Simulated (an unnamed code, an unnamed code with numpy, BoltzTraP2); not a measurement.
## Rb2Te: polar coupling, polarons and model mobilities

Estimate the carrier mobilities of Rb2Te from masses, dielectric constants, phonons and deformation potentials. The cell was relaxed beforehand at this level; its volume lies 10.1 % under that of the starting entry.

Program: the unnamed code. Level of theory: DFT LDA, scalar-relativistic, plane waves, PAW. Results are calculated unless marked as measured.

This is a report of a sequence of runs, with most program output left out.

## 1. The starting structure

The structure is cubic, space group Fm-3m (No. 225). Conventional cell: a = 8.269 Å, b = 8.269 Å, c = 8.269 Å, α = 90.00°, β = 90.00°, γ = 90.00°. Nearest to Rb lie 4 Te at 3.58 Å. Nearest to Te lie 8 Rb at 3.58 Å. Farther neighbours and most contacts between anions are not listed.

## 2. Tight relaxation

The runs that follow take small differences, which need a base closer to rest than an ordinary relaxation gives.

Input file input.yaml:

```yaml
crystal:
  lattice:
    - [0.0, 4.1347272995, 4.1347272995]
    - [4.1347272995, 0.0, 4.1347272995]
    - [4.1347272995, 4.1347272995, 0.0]
  atoms:
    - { symbol: Rb, position: [0.25, 0.25, 0.25] }
    - { symbol: Rb, position: [0.75, 0.75, 0.75] }
    - { symbol: Te, position: [0.0, 0.0, 0.0] }
kpoints:
  mp_grid: { grid: [6, 6, 6] }
hamiltonian:
  xc: lda
scf:
  occupations: { method: fixed }
output:
  forces: true
  stress: true
  eigenvalues: true
relax:
  adjacent_minimum: "off"
  f_tol: 0.001
  max_steps: 60
  cell: { stress_tol: 0.01 }
```

Started as:

```sh
$ dft run input.yaml --threads 2 --pin off --max-ram 5120MiB --backend cpu --events-out ev --progress --plain --runs-dir out
```

The job ended after 6.1 s (2 threads of Arm Neoverse V1, shared host; peak memory 0.38 GiB).

Little changed from the start: no atom moved by 0.005 Å and no cell edge by 0.1 %.

Numbers from this step:

* free energy: -13171.7671 eV
* pressure: -6.05e-5 GPa
* energy per atom: -4390.5890 eV
* volume per atom: 47.04 Å³
* VBM k: 0, -0.5, -0.5
* CBM k: 0, 0, 0
* gap on the ground-state mesh: 1.807 eV
* direct gap on the ground-state mesh: 2.125 eV

## 3. Effective masses

The curvature is taken from levels at small steps around each extremum, in 13 directions and at two step lengths.

Input file input.yaml:

```yaml
crystal:
  lattice:
    - [0.0, 4.1321133754, 4.1321133754]
    - [4.1321133754, 0.0, 4.1321133754]
    - [4.1321133754, 4.1321133754, 0.0]
  atoms:
    - { symbol: Rb, position: [0.25, 0.25, 0.25] }
    - { symbol: Rb, position: [0.75, 0.75, 0.75] }
    - { symbol: Te, position: [0.0, 0.0, 0.0] }
kpoints:
  mp_grid: { grid: [6, 6, 6] }
hamiltonian:
  xc: lda
scf:
  occupations: { method: gaussian, width: 0.01 }
  n_extra_bands: 9
output:
  eigenvalues: true
  eigenstates:
    kpoints:
      - [0.0, 0.0, 0.0]
      - [0.0, 0.00526117, 0.00526117]
      - [0.00526117, 0.0, 0.00526117]
      - [0.00526117, 0.00526117, 0.0]
      - [0.003720209, 0.003720209, 0.007440418]
      - [-0.003720209, 0.003720209, 0.0]
      - [0.003720209, 0.007440418, 0.003720209]
      - [-0.003720209, 0.0, 0.003720209]
      [... 151 more points cut here ...]
checkpoint:
  read: start.run
  write: ck
  compress: false
  write_wavefunctions: false
  write_every: 100000
```

Elapsed: 12 s, on 2 threads; peak memory 0.51 GiB; 24 s of CPU time.

This step gave:

| Item | Value |
| --- | --- |
| gap | 1.807 eV |
| least direct gap at the extrema | 2.125 eV |

Principal masses from central differences at 0.008 and 0.03 1/Å; none where several bands meet, where no mass tensor could be fitted or where the gap at the point is too small for a parabola. Band extrema:

```csv
band,point,k1,k2,k3,valleys in the zone,degeneracy,E - E_VBM (eV),direct gap there (eV),m1 (m_e),m2 (m_e),m3 (m_e),DOS mass of one valley (m_e),conductivity mass (m_e),non-parabolicity (1/eV)
conduction,Γ,0,0,0,1,1,1.807,2.125,0.277,0.277,0.277,0.277,0.277,-
conduction,X,0,-0.5,-0.5,3,1,2.805,2.805,0.623,1.57,1.57,1.16,1.04,-
valence,X,0,-0.5,-0.5,3,2,0,2.805,-,-,-,-,-,-
```

The refined gap is 1.807 eV, within a few meV of the value on the ground-state mesh. Spin–orbit coupling is left out, and with these heavy atoms it can move the edges and change the masses.

## 4. Deformation potentials

Levels of different cells share no zero. Differences between bands need none; single edges are taken against the potential at the nuclei and a deep semicore band.

This step: DFT LDA, scalar-relativistic, plane waves, PAW (unnamed code with numpy post-processing).

This step gave:

* bulk modulus: 15.1 GPa
* conduction volume potential: -1.497 eV, from the deepest semicore band
* valence volume potential: -0.016 eV, from the deepest semicore band
* C11: 23.3 GPa
* C12: 10.9 GPa
* C44: 5.7 GPa
* volume deformation potential of the gap: -1.481 eV, dE_gap/dlnV
* pressure coefficient of the gap: 98.2 meV/GPa

Central differences at +-0.005; hydro per unit volume strain; trig: xy = yz = xz; mean over a degenerate set; potential at the nuclei: smooth potential under a Gaussian of 0.2 Å, mean over atoms; neither reference gives absolute potentials. Deformation, by row:

```csv
strain,band,point,kx (Å⁻¹),ky (Å⁻¹),kz (Å⁻¹),"dE/d(strain), from the electrostatic potential at the nuclei (eV)",the same from the deepest semicore band (eV),lowest branch less the mean (eV),highest branch less the mean (eV)
hydro,conduction,Γ,0,0,0,-0.474,-1.497,-,-
hydro,valence,X,-0.76,0,0,1.007,-0.016,0,0
zz,conduction,Γ,0,0,0,-0.485,-1.508,-,-
zz,valence,X,-0.76,0,0,0.616,-0.407,-0.358,0.358
zz,valence,X,0,0,-0.76,1.757,0.734,0,0
trig,conduction,Γ,0,0,0,-0.001,0.016,-,-
trig,valence,X,-0.76,0,0,0.001,0.018,-1.54,1.54
```

One per cent more volume, by uniform scaling, moves the gap of 1.81 eV by -15 meV.

## 5. Zone-centre phonons and dielectric response

The response to fields and displacements at Γ gives ε∞, the Born charges and the optical modes.

This step: DFT LDA, scalar-relativistic, plane waves, PAW (unnamed code).

input.yaml, the sections that differ from step 3:

```yaml
scf:
  occupations: { method: fixed }
output:
  eigenvalues: true
phonons:
  method: dfpt
  dielectric: true
  rigid_motions: translations
# crystal, kpoints, hamiltonian: as in step 3
# checkpoint: removed
```

Wall time 66 s (2 threads); peak memory 0.85 GiB; 2.1 min of CPU time.

This step gave:

- VBM k: -0.5, 0, -0.5
- point group: m-3m

ε∞:

```
3.63 0.00 0.00
0.00 3.63 0.00
0.00 0.00 3.63
```

ε₀ (ions relaxed, fixed cell):

```
5.68 0.00 0.00
0.00 5.68 0.00
0.00 0.00 5.68
```

Born charge (rows field, columns displacement) (e), principal values of the symmetric part by kind of site:

```csv
atom,atoms with these values,low,middle,high,mean
Rb1,2,0.94,0.94,0.94,0.94
Te3,1,-1.89,-1.89,-1.89,-1.89
```

In full for Rb1:

```
0.94 0.00 0.00
0.00 0.94 0.00
0.00 0.00 0.94
```

Transverse modes. Infrared lines, with heights relative to the strongest:

```csv
position (cm⁻¹),label,"IR intensity ((D/A)^2/amu), degenerate modes summed, relative"
76,T2g,0.0
91,T1u,100
```

No LO-TO term; unit eigenvectors of the mass-weighted matrix. Modes at Γ, with each element's share of the kinetic energy:

```csv
mode,frequency (cm⁻¹),symmetry,Rb %,Te %
1,0.0,T1u,57,43
2,0.0,T1u,57,43
3,0.0,T1u,57,43
4,75.9,T2g,100,0
5,75.9,T2g,100,0
6,75.9,T2g,100,0
7,90.8,T1u,43,57
8,90.8,T1u,43,57
9,90.8,T1u,43,57
```

Displacements in mode 6 (75.9 cm⁻¹), the largest set to 1:
```
Rb1  0.00  0.21  1.00
Rb2  0.00 -0.21 -1.00
Te3  0.00  0.00  0.00
```

Displacements in mode 8 (90.8 cm⁻¹), the largest set to 1:
```
Rb1  0.00 -0.39 -0.75
Rb2  0.00 -0.39 -0.75
Te3  0.00  0.52  1.00
```

The ions raise the dielectric constant from 3.63 to 5.68, as means over the axes. At Γ itself the modes leave out the LO-TO term; with it the longitudinal polar modes lie above their transverse partners.

## 6. Polaron and mobility models

The masses and dielectric data now enter closed formulas: Feynman's polaron for polar coupling, and, with the potentials and the stiffness, relaxation times for acoustic, polar and impurity scattering.

This step: DFT LDA, scalar-relativistic, plane waves, PAW (unnamed code with numpy post-processing).

This step gave:

```
electron hydrogenic level : 117 meV, effective-mass donor or acceptor, conductivity mass and static constant
electron bohr radius      : 10.9 Å
```

Parabolic valleys; elastic rates added, polar scattering with in-scattering (Rode's ladder). Electrons at 300 K, model:

```csv
n = N_ionised (cm^-3),mobility (cm²/Vs),|S| (uV/K),conductivity (S/cm),power factor (uW/cm K²)
1.00e15,102,947,0.0163,0.0146
1.00e16,100,750,0.161,0.0904
1.00e17,94.9,557,1.52,0.472
1.00e18,83.2,367,13.3,1.8
1.00e19,75,178,120,3.82
1.00e20,64.7,54,1040,2.97
```

Isotropic Froehlich model, one effective LO mode; binding, v, w, mass and radius near 0 K, while the mobility takes v and w at 300 K. Polarons, by row:

```csv
carrier,Froehlich alpha,alpha hw (meV),Feynman binding energy (meV),v,w,model mass v²/w² (band masses),radius (Å),Hellwarth mobility at 300 K (cm²/Vs)
electron,1.63,23,23.6,3.14,2.73,1.33,61.3,77.6
hole,7.04,99.2,116,5.96,1.55,14.8,5.32,0.338
```

300 K, model. Mobility, electron, mobility against carriers:

```csv
carriers (cm^-3),"mobility, electron, mobility (cm²/Vs)"
1.0e15,102
1.0e16,100
1.0e17,94.9
1.0e18,83.2
1.0e19,75
1.0e20,64.7
```

Models at n = N_ionised = 1e16 cm^-3; no intervalley or optical deformation scattering. Table of electron mobility by temperature; values in cm²/Vs:

```csv
temperature (K),Hellwarth polaron,acoustic,polar optical,impurity,total
100,181,80200,351,4580,277
150,122,43700,185,7100,169
200,98.7,28400,138,9830,131
300,77.6,15500,103,15800,100
400,66.9,10000,87.2,22400,85.5
500,60.1,7190,77.6,29500,76.1
700,51.3,4340,65.5,44900,64
```

Models at n = N_ionised = 1e16 cm^-3; no intervalley or optical deformation scattering. The hole mobility, Hellwarth polaron by temperature:

```csv
temperature (K),"hole mobility, Hellwarth polaron (cm²/Vs)"
100,0.47
150,0.351
200,0.335
300,0.338
400,0.342
500,0.343
700,0.336
```

Formulas: α = (e²/4πε₀ħ)(1/ε∞ − 1/ε₀)√(m/2ħω) with the density-of-states mass of one valley; Feynman's variational v and w at temperature (Ōsaka), with Hellwarth's mobility on the conductivity mass; acoustic rate ∝ D² kT g(E)/C; Brooks–Herring impurities; elastic rates added at each energy, and the polar term solved with its in-scattering on Rode's ladder of energies E ± ħω; hydrogenic level 13.6 eV · m/ε₀² on the conductivity mass. The relaxation-time rows were computed again from the same inputs, since a first pass had left out the in-scattering and read low.

The models took:

| Item | Value |
| --- | --- |
| masses from | DFT LDA, scalar-relativistic, plane waves, PAW  |
| coupling from | DFT LDA, scalar-relativistic, plane waves, PAW  |
| ε∞ | 3.626  |
| ε static | 5.684  |
| LO energy | 14.1 meV, effective (Hellwarth-Biaggio B) |
| longitudinal modulus | 23 GPa |
| potential reference | deepest semicore band  |
| electron DOS mass | 0.277 m_e, one valley and band |
| electron conductivity mass | 0.277 m_e |
| electron valleys or bands | 1  |
| electron deformation potential | 1.5 eV (0.5 at least) |
| hole DOS mass | 5.15 m_e, one valley and band |
| hole conductivity mass | 5.34 m_e |
| hole valleys or bands | 6  |

## 7. Outcome

```yaml
electron_polaron: α = 1.63, binding 23.6 meV, Hellwarth mobility (polar modes) 77.6 cm²/Vs at 300 K
hole_polaron: α = 7.04, binding 116 meV, Hellwarth mobility (polar modes) 0.338 cm²/Vs at 300 K
electron_mobility_model_300_k_1e17_cm_minus3: 94.9 cm²/Vs
electron_hydrogenic_level: 117 meV, effective-mass donor or acceptor, conductivity mass and static constant
electron_bohr_radius: 10.9 Å
```

In words: The relaxation-time mobilities include in-scattering, computed again from the inputs after a first pass without it. The electron couples with intermediate strength, and forms a large polaron of raised mass. The hole couples strongly (α over 6): the continuum model fails near the lattice spacing, and a small polaron is likely. No relaxation-time mobility is given for the hole: its polar coupling is too strong for a scattering picture. The continuum model cannot tell whether a carrier traps itself on a few atoms, as holes do in many halides and oxides. Two models stand side by side: the polaron model dresses the carrier and counts polar modes alone, while the relaxation-time model keeps the bare mass and adds acoustic and impurity scattering, so their mobilities need not agree. Hellwarth's formula also reads low where kT is well under the phonon energy, by about 3kT/2ħω. For electrons at 300 K and 1e16 cm⁻³ the polar optical scattering limits the model's mobility. These are closed-form models on parabolic, isotropic bands, good for trends. They leave out intervalley, optical deformation and piezoelectric scattering, so where polar coupling is weak the mobilities can be several times too high, for holes up to ten times. Semilocal functionals usually give gaps that are too small, and light masses that are too light along with them. Spin–orbit coupling is left out, which can shift and split bands of the heavier elements.

[Launcher and loader lines and one remark on files are left out of these logs.]

[Logs are printed without paths, hosts, clocks, repeated set-up lines and the standing remarks that a program may print on its own settings, such as how far it seeks lower states.]

[Hosts, paths, dates, database ids (printed as entryN), source tags and the programs' standing remarks are cut or masked in the printed files.]
